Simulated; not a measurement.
# What LaCoO3 (Pm-3m) distorts into

Which phase does LaCoO3 (Pm-3m) fall into along its unstable mode, and how much energy does it gain?

Main program and level: unnamed code; DFT PBEsol, scalar-relativistic, plane waves, PAW; PAW set soft_1.

This is a report of a sequence of runs, with most program output left out.

## (1) The structure

Symmetry: Pm-3m, No. 221, cubic system. Conventional cell: a = 3.763 Å, b = 3.763 Å, c = 3.763 Å, α = 90.00°, β = 90.00°, γ = 90.00°. Nearest to La lie 12 O at 2.66 Å. Co has 6 O at 1.88 Å nearest. Nearest to O lie 2 Co at 1.88 Å and 4 La at 2.66 Å. Farther neighbours and most contacts between anions are not listed.

As a file:

```cif
data_structure
_symmetry_space_group_name_H-M 'P 1'
_symmetry_Int_Tables_number 1
_cell_length_a 3.7631
_cell_length_b 3.7631
_cell_length_c 3.7631
_cell_angle_alpha 90.000
_cell_angle_beta 90.000
_cell_angle_gamma 90.000
_cell_volume 53.29
loop_
_atom_site_label
_atom_site_type_symbol
_atom_site_fract_x
_atom_site_fract_y
_atom_site_fract_z
_atom_site_occupancy
La1 La 0.00000 0.00000 0.00000 1
Co2 Co 0.50000 0.50000 0.50000 1
O3 O 0.50000 0.50000 0.00000 1
O4 O 0.00000 0.50000 0.50000 1
O5 O 0.50000 0.00000 0.50000 1
```

## (2) Response at finite wavevector

The cell comes from relaxations at this level that are not shown. Stability and thermal properties need the whole zone. Linear response on a 2×2×2 q mesh gives force constants as far as a supercell of that size would.

File input.yaml:

```yaml
crystal:
  lattice:
    - [3.7631097361, 0.0, 0.0]
    - [0.0, 3.7631097361, 0.0]
    - [0.0, 0.0, 3.7631097361]
  atoms:
    - { symbol: La, position: [0.0, 0.0, 0.0] }
    - { symbol: Co, position: [0.5, 0.5, 0.5] }
    - { symbol: O, position: [0.5, 0.5, 0.0] }
    - { symbol: O, position: [0.0, 0.5, 0.5] }
    - { symbol: O, position: [0.5, 0.0, 0.5] }
kpoints:
  mp_grid: { grid: [12, 12, 12] }
hamiltonian:
  xc: pbesol
  pseudopotentials: { kind: paw, paw: { folder: soft_1 }, xc_functional: pbe }
scf:
  occupations: { method: methfessel_paxton, width: 0.2 }
output:
  eigenvalues: true
phonons:
  method: dfpt
  qmesh: [2, 2, 2]
  temperatures: { t_max: 1000, t_step: 50 }
  qpath:
    path:
      - [[0.0, 0.0, 0.0], [0.0, 0.5, 0.0], [0.5, 0.5, 0.0], [0.0, 0.0, 0.0], [0.5, 0.5, 0.5], [0.0, 0.5, 0.0]]
      - [[0.5, 0.5, 0.5], [0.5, 0.5, 0.0]]
    npoints: 10
```

Started as:

```bash
$ dft run input.yaml --threads 4 --pin off --max-ram 10240MiB --backend cpu --events-out ev --progress --plain --runs-dir out
```

It took 9.3 min on 4 threads of Intel Xeon Platinum 8259CL at 2.50GHz (Skylake/Cascade Lake), shared host; peak memory 1.9 GiB; 35 min of CPU time.

This run has no spin polarisation, although Co can carry a moment.

Numbers from this step:

```yaml
volume_per_atom: 10.66 Å³
gap_on_the_k_mesh: 0 eV
sum_rule_residual_before_enforcement: 3.87e-5 eV/Å²
lowest_frequency_on_the_path: -223.0 cm⁻¹
point_group: m-3m
highest_frequency_on_the_path_or_at_a_solved_wavevector: 710.5 cm⁻¹
highest_optical_mode_at_the_zone_centre_no_lo_to_term: 577.5 cm⁻¹
lowest_optical_zone_centre_mode: 43.33 cm⁻¹
lowest_mode_on_the_q_mesh_acoustic_modes_at_gamma_apart: -222.9 cm⁻¹
```

Frequencies (cm⁻¹) solved at each irreducible wavevector; negative means imaginary. Frequencies by wavevector, by row:

| q in reciprocal lattice units | star | mode 1 | mode 2 | mode 3 | mode 4 | mode 13 | mode 14 | mode 15 |
| --- | --- | --- | --- | --- | --- | --- | --- | --- |
| 0 0 0 | 1 | 0 | 0 | 0 | 43.3 | 577.5 | 577.5 | 577.5 |
| 0 0 -0.5 | 3 | 86.4 | 86.4 | 131.2 | 131.2 | 571.6 | 571.6 | 656.2 |
| 0 -0.5 -0.5 | 3 | -196.6 | 67.5 | 67.5 | 81 | 563.5 | 632.1 | 684 |
| -0.5 -0.5 -0.5 | 1 | -222.9 | -222.9 | -222.9 | 115.3 | 627.3 | 627.3 | 710.5 |

Interpolated from a 2×2×2 q mesh, rough between the solved points. The phonon branches at the labelled points (cm⁻¹):

| point | branch 1 | branch 2 | branch 3 | branch 4 | branch 12 | branch 13 | branch 14 | branch 15 |
| --- | --- | --- | --- | --- | --- | --- | --- | --- |
| Γ | 0 | 0 | 0 | 43 | 185 | 578 | 578 | 578 |
| halfway | 70 | 70 | 98 | 98 | 275 | 574 | 574 | 616 |
| X | 86 | 86 | 131 | 131 | 353 | 572 | 572 | 656 |
| halfway | -154 | 84 | 99 | 116 | 357 | 568 | 607 | 664 |
| M | -197 | 68 | 68 | 81 | 382 | 564 | 632 | 684 |
| halfway | -124 | 81 | 110 | 112 | 306 | 571 | 602 | 628 |
| Γ | 0 | 0 | 0 | 43 | 185 | 578 | 578 | 578 |
| halfway | -146 | -50 | -50 | 109 | 301 | 599 | 599 | 640 |
| R | -223 | -223 | -223 | 115 | 359 | 627 | 627 | 710 |
| halfway | -178 | -104 | -84 | 98 | 333 | 597 | 610 | 672 |
| X | 86 | 86 | 131 | 131 | 353 | 572 | 572 | 656 |
| jump to R | -223 | -223 | -223 | 115 | 359 | 627 | 627 | 710 |
| halfway | -210 | -156 | -156 | 102 | 344 | 599 | 630 | 693 |
| M | -197 | 68 | 68 | 81 | 382 | 564 | 632 | 684 |

Symmetry leaves 4 wavevectors to solve. The lowest mode among them, the acoustic zeros apart, lies at q = (-0.5, -0.5, -0.5) and is imaginary, 222.9i cm⁻¹, so the energy falls along it.

## (3) The mode frozen in, largest atomic shift 0 Å

The mode followed lies at q = (-0.5, -0.5, -0.5) with frequency 223.0i cm⁻¹ and is 3-fold degenerate, the softest among the wavevectors solved. At small amplitude the distorted cell has space group no. 140 by a symmetry search on the positions. The undistorted cell that holds it gives the zero of energy on the same k mesh.

System of this step: LaCoO3. It takes space group Pm-3m (No. 221, cubic). Conventional cell: a = 3.763 Å, b = 3.763 Å, c = 3.763 Å, α = 90.00°, β = 90.00°, γ = 90.00°. Nearest to La lie 12 O at 2.66 Å. Nearest to Co lie 6 O at 1.88 Å. O has 2 Co at 1.88 Å and 4 La at 2.66 Å nearest. Farther neighbours and most contacts between anions are not listed.

File input.yaml:

```yaml
crystal:
  lattice:
    - [3.7631097361, 3.7631097361, 0.0]
    - [3.7631097361, 0.0, 3.7631097361]
    - [3.7631097361, 0.0, -3.7631097361]
  atoms:
    - { symbol: La, position: [0.0, 0.5, 0.5] }
    - { symbol: La, position: [0.0, 0.0, 0.0] }
    - { symbol: Co, position: [0.5, 0.25, 0.75] }
    - { symbol: Co, position: [0.5, 0.75, 0.25] }
    - { symbol: O, position: [0.5, 0.5, 0.5] }
    - { symbol: O, position: [0.5, 0.0, 0.0] }
    - { symbol: O, position: [0.5, 0.0, 0.5] }
    - { symbol: O, position: [0.5, 0.5, 0.0] }
    - { symbol: O, position: [0.0, 0.0, 0.5] }
    - { symbol: O, position: [0.0, 0.5, 0.0] }
kpoints:
  mp_grid: { grid: [10, 10, 10] }
hamiltonian:
  xc: pbesol
  pseudopotentials: { kind: paw, paw: { folder: soft_1 }, xc_functional: pbe }
scf:
  occupations: { method: methfessel_paxton, width: 0.2 }
output:
  forces: true
  stress: true
  eigenvalues: true
```

The job ended after 11 s (4 threads; peak memory 0.68 GiB; 39 s of CPU time).

Numbers from this step:

| Property | Result |
| --- | --- |
| pressure | -0.005130 GPa |
| energy from the undistorted cell | 0 meV/atom |

The run ends at a pressure of -0.01 GPa.

## (4) The mode frozen in, largest atomic shift 0.32 Å

The atoms are moved along the unstable eigenvector, the largest shift by 0.32 Å, with the cell fixed.

input.yaml, the sections that differ from step 3:

```yaml
crystal:
  lattice:
    - [3.7631097361, 3.7631097361, 0.0]
    - [3.7631097361, 0.0, 3.7631097361]
    - [3.7631097361, 0.0, -3.7631097361]
  atoms:
    - { symbol: La, position: [0.0, 0.5, 0.5] }
    - { symbol: La, position: [0.0, 0.0, 0.0] }
    - { symbol: Co, position: [0.5, 0.25, 0.75] }
    - { symbol: Co, position: [0.5, 0.75, 0.25] }
    - { symbol: O, position: [0.5, 0.5425180266, 0.5425180266] }
    - { symbol: O, position: [0.5, -0.0425180266, -0.0425180266] }
    - { symbol: O, position: [0.5, 0.0425180266, 0.4574819734] }
    - { symbol: O, position: [0.5, 0.4574819734, 0.0425180266] }
    - { symbol: O, position: [0.0, 0.0, 0.5] }
    - { symbol: O, position: [0.0, 0.5, 0.0] }
# kpoints, hamiltonian, scf, output: as in step 3
```

The job ended after 21 s (4 threads; peak memory 0.86 GiB).

This step gave:

```
pressure                         : 2.231 GPa
energy from the undistorted cell : -24.61 meV/atom
```

The energy, extrapolated to zero smearing, is -24.61 meV/atom against the undistorted cell.

The run ends at a pressure of 2.23 GPa, with forces up to 0.035 eV/Å.

## (5) Energy along the mode, all amplitudes (two of the runs are shown above)

An imaginary frequency means negative curvature, so the energy should fall and then rise again as anharmonic terms take over.

This step gave:

* depth at the lowest point sampled: 24.61 meV/atom
* largest atomic shift at that point: 0.32 Å

Energy from the parent against largest atomic shift:

| largest atomic shift (Å) | energy from the parent (meV/atom) |
| --- | --- |
| 0.000 | 0 |
| 0.040 | -0.958 |
| 0.080 | -3.67 |
| 0.140 | -10.0 |
| 0.220 | -19.3 |
| 0.320 | -24.6 |
| 0.450 | -3.51 |
| 0.600 | 92.3 |

Displacement at unit largest shift by atom:

| atom | x (Å) | y (Å) | z (Å) | size |
| --- | --- | --- | --- | --- |
| La1 | 0.00 | 0.00 | 0.00 | 0.00 |
| La2 | 0.00 | 0.00 | 0.00 | 0.00 |
| Co3 | 0.00 | 0.00 | 0.00 | 0.00 |
| Co4 | 0.00 | 0.00 | 0.00 | 0.00 |
| O5 | 1.00 | 0.00 | 0.00 | 1.00 |
| O6 | -1.00 | 0.00 | 0.00 | 1.00 |
| O7 | 0.00 | 0.00 | 1.00 | 1.00 |
| O8 | 0.00 | 0.00 | -1.00 | 1.00 |
| O9 | 0.00 | 0.00 | 0.00 | 0.00 |
| O10 | 0.00 | 0.00 | 0.00 | 0.00 |

The lowest of the steps tried is at 0.32 Å, 24.6 meV/atom below the parent; the bottom of the well need not coincide with a step.

## (6) Relaxing from the distorted cell

Starting from the lowest point found, all atoms and the cell are let go, so that strain and other modes of the same symmetry can join in.

Changes to input.yaml since step 4:

```diff
@@ -27 +27,6 @@
   eigenvalues: true
+relax:
+  adjacent_minimum: "off"
+  f_tol: 0.002
+  max_steps: 120
+  cell: { stress_tol: 0.03 }
```

Wall time 2.6 min (4 threads); peak memory 0.91 GiB.

Relaxation path:

| step | energy less that of the first step (eV) | largest force component (eV/Å) | pressure (GPa) | volume (Å³) |
| --- | --- | --- | --- | --- |
| 1 | 0.0000 | 0.0349 | 2.23 | 106.58 |
| 2 | -0.0316 | 0.0229 | 0.39 | 107.35 |
| 3 | -0.0563 | 0.0594 | 0.23 | 107.37 |
| 4 | -0.0573 | 0.0309 | -0.06 | 107.55 |
| 5 | -0.0577 | 0.0014 | -0.02 | 107.57 |
| 6* | -0.0627 | 0.0012 | 0.06 | 107.57 |
| 7 | -0.0627 | 0.0003 | 0.01 | 107.60 |
| 8* | -0.0628 | 0.0003 | 0.01 | 107.60 |

Relaxation steps marked * repeat the geometry before them on a plane-wave basis chosen anew for their cell, so energy and pressure can jump there.

The run keeps the 16 symmetry operations that it works with, so distortions that break them were not tested.

| conventional cell, symmetrised | before | after | change |
| --- | --- | --- | --- |
| a (Å) | 5.322 | 5.278 | -0.8 % |
| b (Å) | 5.322 | 5.278 | -0.8 % |
| c (Å) | 7.526 | 7.725 | +2.6 % |
| volume (Å³/atom) | 10.66 | 10.76 | +1.0 % |

The atoms that moved most (Å, as changes of fractional coordinates times the final cell):

| atom | dx | dy | dz | length |
| --- | --- | --- | --- | --- |
| O5 | 0.034 | 0.000 | 0.000 | 0.034 |
| O8 | 0.000 | 0.000 | -0.034 | 0.034 |
| O7 | 0.000 | 0.000 | 0.034 | 0.034 |
| O6 | -0.034 | 0.000 | 0.000 | 0.034 |

Numbers from this step:

```
pressure        : 0.006618 GPa
volume per atom : 10.76 Å³
```

The distorted start has space group I4/mcm; the relaxation ends in I4/mcm.

## (7) The new phase in its own primitive cell

The relaxed structure is symmetrised, reduced to its primitive cell and relaxed tightly, as its phonons need.

input.yaml, the sections that differ from step 6:

```yaml
crystal:
  lattice:
    - [-2.6391371541, 2.6391371541, 3.8622620731]
    - [2.6391371541, -2.6391371541, 3.8622620731]
    - [2.6391371541, 2.6391371541, -3.8622620731]
  atoms:
    - { symbol: La, position: [0.25, 0.75, 0.5] }
    - { symbol: La, position: [0.75, 0.25, 0.5] }
    - { symbol: Co, position: [0.0, 0.0, 0.0] }
    - { symbol: Co, position: [0.5, 0.5, 0.0] }
    - { symbol: O, position: [0.2029938245, 0.7029938245, 0.905987649] }
    - { symbol: O, position: [0.7970061755, 0.2970061755, 0.094012351] }
    - { symbol: O, position: [0.2970061755, 0.2029938245, 0.5] }
    - { symbol: O, position: [0.7029938245, 0.7970061755, 0.5] }
    - { symbol: O, position: [0.25, 0.25, 0.0] }
    - { symbol: O, position: [0.75, 0.75, 0.0] }
relax:
  adjacent_minimum: "off"
  f_tol: 0.001
  max_steps: 60
  cell: { stress_tol: 0.01 }
# kpoints, hamiltonian, scf, output: as in step 6
```

Elapsed: 42 s, on 4 threads; peak memory 0.89 GiB; 2.7 min of CPU time.

Little changed from the start: no atom moved by 0.005 Å and no cell edge by 0.1 %.

Numbers from this step:

| Property | Result |
| --- | --- |
| pressure | 0.006621 GPa |

The largest force component left is 0.21 meV/Å and the pressure is 0.007 GPa, within the tolerances set. The cell now holds 10.76 Å³/atom.

## (8) Modes of the new phase, k-mesh 10×10×10

A relaxed structure may still be a saddle point, so its zone-centre modes are computed. No field response is asked, since the mesh shows no gap.

Changes to input.yaml since step 7:

```diff
@@ -24,9 +24,4 @@
 output:
-  forces: true
-  stress: true
   eigenvalues: true
-relax:
-  adjacent_minimum: "off"
-  f_tol: 0.001
-  max_steps: 60
-  cell: { stress_tol: 0.01 }
+phonons:
+  method: dfpt
```

It took 27 min on 4 threads; peak memory 7.4 GiB.

The run was cut off at the time limit after its SCF cycle had converged; no result of it is taken.

The program's message: “Warning:”

## (9) Summary of results

| Quantity | Value |
| --- | --- |
| unstable mode of the parent | q = (-0.5, -0.5, -0.5), 223i cm⁻¹ |
| depth at the lowest point sampled | 24.6 meV/atom |
| largest atomic shift at that point | 0.32 Å |
| space group reached (within 0.01 Å) | I4/mcm |
| energy gained over the parent (first relaxation, on the mesh of the frozen mode) | 31.0 meV/atom |
| volume per atom, phase reached | 10.8 Å³ |

Along this mode the structure falls into I4/mcm, 31.0 meV/atom below the parent. At the parent's cell the well is 24.61 meV/atom deep on the steps tried, with its lowest point at a shift of 0.32 Å. Relaxing atoms and cell changes the gain by +6.43 meV/atom against the lowest step (energies at zero smearing). The modes of the phase reached were not computed on this path. Of the 2 patterns followed to their end from this parent, this one ends 8.06 meV/atom above the lowest, R-3c. Each path keeps the symmetry of its pattern, so a lower phase may lie along a pattern not tried. The q mesh stands for a supercell only 7.5 Å across, so branches between the solved wavevectors are rough. With no gap, or one that is small against the smearing, the frequencies hang on the k mesh and the smearing, most of all near Kohn anomalies. The phonon runs are without spin polarisation, although Co often carries a moment. Spin-orbit coupling is left out, which can matter for the heavy elements here. The PAW files were made for PBE and serve the other functionals too.

[Logs are printed without paths, hosts, clocks, repeated set-up lines and the standing remarks that a program may print on its own settings, such as how far it seeks lower states.]

[Hosts, paths, dates, database ids (printed as entryN), source tags and the programs' standing remarks are cut or masked in the printed files.]
